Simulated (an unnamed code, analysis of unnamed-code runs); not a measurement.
**LiBr (Fm-3m):V_Br, thermodynamic levels from a 54-atom cell**

Aim: at which Fermi levels does V_Br in LiBr (Fm-3m) change its charge? The model is a cell of 54 host atoms with 1 Br taken out.

Program: the unnamed code. Level of theory: place-levels on PBE runs: charge-transition levels and formation energies with image-charge correction and potential alignment at the atomic sites. Results are calculated unless marked as measured.

This is a report of a sequence of runs, with most program output left out.

## Step 1: The structure

The cell holds 53 atoms: 27 Li and 26 Br. Cell: a = 11.686 Å, b = 11.686 Å, c = 11.686 Å, α = 60.0°, β = 60.0°, γ = 60.0°. It derives from LiBr (space group Fm-3m). Nearest the centre at fractional (0.500, 0.500, 0.500): Li46 at 2.75 Å, Li50 at 2.75 Å, Li34 at 2.75 Å, Li28 at 2.75 Å, Li44 at 2.75 Å, Li32 at 2.75 Å, Br26 at 3.90 Å, Br24 at 3.90 Å.

Known beforehand: the electronic dielectric constant, 3.56, and the static one, 12.63, from a response run on this crystal (DFPT, PBEsol) at that run's own cell.

The cell's shortest repeat is 11.7 Å.

## Step 2: Charge states

Levels follow from differences of total energies between charge states, each relaxed by itself.

Random displacements of about 0.05 Å break the site symmetry at the start, so that the relaxation can reach a distorted minimum if there is one. Forces are taken at the zone centre alone. The cell holds 1 electron fewer than the neutral one, with a uniform background that keeps it neutral on the whole.

The sampling was tested on the host first: at the k-points planned (1x1x1 Gamma-centred) its energy lies 0.036 eV an atom from the dense-mesh value, so the final energies take a denser sampling.

One of the inputs; charge, spin and start change from state to state.

qp1.relax_smeared/input.yaml reads:

```yaml
crystal:
  lattice:
    - [0.0, 8.26332067, 8.26332067]
    - [8.26332067, 0.0, 8.26332067]
    - [8.26332067, 8.26332067, 0.0]
  atoms:
    - { symbol: Li, position: [0.0, 0.0, 0.0] }
    - { symbol: Br, position: [0.16666667, 0.16666667, 0.16666667] }
[... 7 atom lines left out ...]
    - { symbol: Br, position: [0.16666667, 0.5, 0.5] }
[... 1 atom line left out ...]
    - { symbol: Br, position: [0.16666667, 0.5, 0.83333333] }
[... 3 atom lines left out ...]
    - { symbol: Br, position: [0.16666667, 0.83333333, 0.5] }
[... 5 atom lines left out ...]
    - { symbol: Br, position: [0.5, 0.16666667, 0.5] }
[... 1 atom line left out ...]
    - { symbol: Br, position: [0.5, 0.16666667, 0.83333333] }
[... 1 atom line left out ...]
    - { symbol: Br, position: [0.5, 0.5, 0.16666667] }
[... 1 atom line left out ...]
    - { symbol: Li, position: [0.33333333, 0.33333333, 0.66666667] }
    - { symbol: Br, position: [0.5, 0.5, 0.83333333] }
[... 1 atom line left out ...]
    - { symbol: Br, position: [0.5, 0.83333333, 0.16666667] }
    - { symbol: Li, position: [0.33333333, 0.66666667, 0.33333333] }
    - { symbol: Br, position: [0.5, 0.83333333, 0.5] }
    - { symbol: Li, position: [0.33333333, 0.66666667, 0.66666667] }
[... 4 atom lines left out ...]
    - { symbol: Br, position: [0.83333333, 0.16666667, 0.5] }
[... 3 atom lines left out ...]
    - { symbol: Br, position: [0.83333333, 0.5, 0.16666667] }
    - { symbol: Li, position: [0.66666667, 0.33333333, 0.33333333] }
    - { symbol: Br, position: [0.83333333, 0.5, 0.5] }
    - { symbol: Li, position: [0.66666667, 0.33333333, 0.66666667] }
[... 1 atom line left out ...]
    - { symbol: Li, position: [0.66666667, 0.66666667, 0.0] }
[... 1 atom line left out ...]
    - { symbol: Li, position: [0.66666667, 0.66666667, 0.33333333] }
[... 1 atom line left out ...]
    - { symbol: Li, position: [0.66666667, 0.66666667, 0.66666667] }
    - { symbol: Br, position: [0.83333333, 0.83333333, 0.83333333] }
  host:
    repeats: [3, 3, 3]
    atoms:
      - { symbol: Li, position: [0.0, 0.0, 0.0] }
      - { symbol: Br, position: [0.5, 0.5, 0.5] }
total_charge: 1
basis:
  ecutwfc: 420
  xc_grid: 2
hamiltonian:
  xc: pbe
kpoints:
  mp_grid: { grid: [1, 1, 1] }
scf:
  occupations: { method: fermi_dirac, width: 0.01 }
  max_iter: 100
output:
  forces: true
  charged_corrections:
    epsilon: 3.56
    static_epsilon: 12.63
    defect_position: [0.5, 0.5, 0.5]
relax:
  f_tol: 0.01
  max_steps: 80
  random_displacement: { amplitude: 0.05, seed: 4676 }
checkpoint:
  write: "../qp1.relax_smeared.run"
  compress: false
  write_wavefunctions: true
  write_every: 100000
```

Started as:

```sh
dft run input.yaml --threads 4 --pin off --max-ram 7536MiB --backend cpu --events-out ev --progress --plain --runs-dir out
```

Defect states can disperse in a cell of this size, so the energy is taken again at a 2×2×2 shifted mesh, on the relaxed structure.

The run of this state that the levels use, under PBE:

qp1.point/input.yaml reads:

```yaml
crystal:
  checkpoint: "../qp1.relax_smeared.run"
  host: checkpoint
total_charge: 1
basis:
  ecutwfc: 420
  xc_grid: 2
hamiltonian:
  xc: pbe
kpoints:
  mp_grid: { grid: [2, 2, 2], shift: [0.5, 0.5, 0.5] }
scf:
  occupations: { method: fermi_dirac, width: 0.01 }
  max_iter: 100
output:
  forces: true
  eigenvalues: true
  charged_corrections:
    epsilon: 3.56
    static_epsilon: 12.63
    defect_position: [0.5, 0.5, 0.5]
  eigenstates: { localisation: true }
  populations: true
  band_densities: [{ bands: [v1, v1] }, { bands: [c1, c1] }]
  write_density: true
  write_potential: true
  volumetric_format: npy
checkpoint:
  read: "../qp1.relax_smeared.run"
  write: "../qp1.point.run"
  compress: false
  write_wavefunctions: false
  write_every: 100000
```

Relaxations under PBE at the zone centre alone; times on 4 threads of AMD EPYC 9R45, shared host:

```csv
charge,moment (μB),occupations,outcome,steps,largest displacement against the far atoms (Å),time
0,1,fermi-dirac,converged,3,0.03,15 s
+1,0,fermi-dirac,converged,4,0.31,5.5 s
```

Single points under PBE at a 2×2×2 shifted mesh; times on 4 threads of AMD EPYC 9R45, shared host:

| charge | moment (μB) | occupations | outcome | time |
| --- | --- | --- | --- | --- |
| 0 | 1 | fermi-dirac | converged | 36 s |
| +1 | 0 | fermi-dirac | converged | 16 s |

Distances (Å) from the ideal centre to the nearest atoms after relaxation with PBE:

```csv
charge,moment (μB),1.,2.,3.,4.,5.,6.
0,1,Li 2.75,Li 2.76,Li 2.76,Li 2.77,Li 2.77,Li 2.77
+1,0,Li 3.06,Li 3.06,Li 3.06,Li 3.06,Li 3.06,Li 3.06
```

## Step 3: Placing the levels, PBE

A charged cell interacts with its images and the background, and its potential has another zero than the host's. place-levels removes the first by a point-charge model, screened by the static dielectric constant since the ions have relaxed around the charge, and the second by comparing potentials at atoms far from the defect.

The host is a run of the defect-free crystal in the same cutoffs, grids and k-points, so that basis and sampling errors cancel in part in the differences. Its band edges come from a run of the primitive cell that searches the zone for them. Chemical potentials are energies per atom of Br (solid Br2 (Cmce)), run with the same functional and cutoff.

levels.point.yaml reads:

```yaml
host:
  run: host.point.run
  levels_from: { run: edges.point.run }
states: [q0_M1.point.run, qp1.point.run]
geometry_from:
  q0_M1.point.run: q0_M1.relax_smeared.run
  qp1.point.run: qp1.relax_smeared.run
chemical_potentials:
  Br:
    energy: -2783.181361
    dataset: "<sha256 of the dataset>"
epsilon: 3.56
static_epsilon: 12.63
vertical:
  - { from: qp1.point.run, to: qp1.point_neutral.run }
```

Started as:

```sh
dft place-levels levels.point.yaml -- --threads 4 --pin off --max-ram 7536MiB
```

Run time: 0.16 s. Hardware: 4 threads of AMD EPYC 9R45, shared host.

Levels between the charges placed, in eV above the valence top:

|  | gap (eV) | (+1/0) |
| --- | --- | --- |
| PBE | 4.91 | 3.99 |

Corrections by state:

```csv
charge,moment (μB),image terms and alignment (eV),band filling (eV),ε used,"over the lowest of its charge, as the program ranks them, band filling apart (eV)"
+1,0.0,-0.080,-,12.63,0.000
0,1.0,0.000,-,-,0.000
```

The charged structures listed were also run neutral, and place-levels reads from each pair, by the potential or the spins, how wide the charge is by which they differ; that can be the carrier of either run.

| charge | rms radius (Å) | spread where it is widest against the cell (Å) | wide from (Å) | reading |
| --- | --- | --- | --- | --- |
| +1 | 1.0 | 0.60 | 1.65 | narrow |

The neutral runs of these pairs need not share the spin of the lowest neutral state, and very wide values only mean spread over the cell.

From the program's caveats on the states, each cut to its opening words:

- charge +1, 0 (1 μB): its alignment with the host at atomic sites is doubtful: the cell is too small to show whether the defect's potential has decayed: take a larger one

Chemical potentials of the elements' reference phases, run alike. Formation energies (elemental references), with the Fermi level at the valence top and at the conduction bottom (gap 4.91 eV):

```
charge  at valence top (eV)  at conduction bottom (eV)  correction included (eV)
    +1                -0.02                       4.90                     -0.08
     0                 3.97                       3.97                      0.00
```

Fermi level (eV), lowest formation energy (eV) and a bar from the least value:
```
     0.00      -0.02 
     0.45       0.43 ###
     0.89       0.87 #######
     1.34       1.32 ##########
     1.79       1.77 #############
     2.23       2.21 #################
     2.68       2.66 ####################
     3.13       3.11 ########################
     3.58       3.56 ###########################
     4.02       3.97 ##############################
     4.47       3.97 ##############################
     4.91       3.97 ##############################
```

## Step 4: The same at the relaxations' own k-points

The relaxations' own energies give the levels at their sampling, for comparison.

levels.relax_mesh.yaml reads:

```yaml
host:
  run: host.relax.run
  levels_from: { run: edges.relax.run }
states: [q0_M1.relax_smeared.run, qp1.relax_smeared.run]
chemical_potentials:
  Br:
    energy: -2783.181361
    dataset: "<sha256 of the dataset>"
```

Started as:

```sh
dft place-levels levels.relax_mesh.yaml -- --threads 4 --pin off --max-ram 7536MiB
```

Wall time 0.07 s (4 threads).

Levels between neighbouring charges, in eV above the valence top:

```csv
,gap (eV),(+1/0)
the zone centre alone,4.91,3.75
a 2×2×2 shifted mesh,4.91,3.99
```

Going from the zone centre alone to a 2×2×2 shifted mesh moves the levels that carry no band-filling term by up to 0.24 eV and formation energies against the elements by up to 0.44 eV.

## Step 5: Another choice

A choice is tested by changing it alone.

levels.try0.yaml is levels.point.yaml with these lines changed:

```diff
-epsilon: 3.56
-static_epsilon: 12.63
+epsilon: 500.0
+static_epsilon: 500.0
```

Started as:

```sh
dft place-levels levels.try0.yaml -- --threads 4 --pin off --max-ram 7536MiB
```

It took 0.16 s on 4 threads of AMD EPYC 9R45 (Zen 5), shared host.

The change: a very large dielectric constant, which removes the point-charge term and changes the alignment.

Levels in eV above the valence top; the changed ones are not the defect's:

```
           gap (eV)  (+1/0)
  changed      4.91    4.09
as set up      4.91    3.99
```

The largest shift is 0.10 eV.

## Step 6: What came out

```
gap of the host                                                             : 4.91 eV (PBE)
level (plus 1/0)                                                            : 3.99 eV above the valence top
lowest of the charges placed, just above the valence top (0.02 eV)          : +1
lowest of the charges placed, just below the conduction bottom (0.02 eV)    : 0
lowest formation energy at mid-gap of the charges run, elemental references : 2.44 eV
```

**Reading.** Of the charges placed (0 and +1), the lowest changes at 3.99 eV (+1/0) above the valence top, in a gap of 4.91 eV. Charges above +1 and below 0 were not placed, so these runs say nothing of levels that involve them. States placed: +1 at 0 μB; 0 at 1 μB. Other spin states or structures, where not listed, weren't placed. Going from the zone centre alone to a 2×2×2 shifted mesh moves the levels that carry no band-filling term by up to 0.24 eV and formation energies against the elements by up to 0.44 eV. The program doubts the alignment of potentials for at least one state, a sign that the cell is small. Limits: PBE makes the gap too small and tends to spread out bound carriers.

[Logs are printed without paths, hosts, clocks, repeated set-up lines and the standing remarks that a program may print on its own settings, such as how far it seeks lower states.]

[Hosts, paths, dates, database ids (printed as entryN), source tags and the programs' standing remarks are cut or masked in the printed files.]

[Where a table of states has a column of steps, it counts the stored structures, which are thinned; the runs took as many ionic steps or more.]

[A defect's name tells the site on which it was built; relaxed atoms can leave that site.]

[For some hosts the program warned that the k-mesh of the response run may be too coarse for force constants and the static dielectric constant; such warnings are not shown here.]
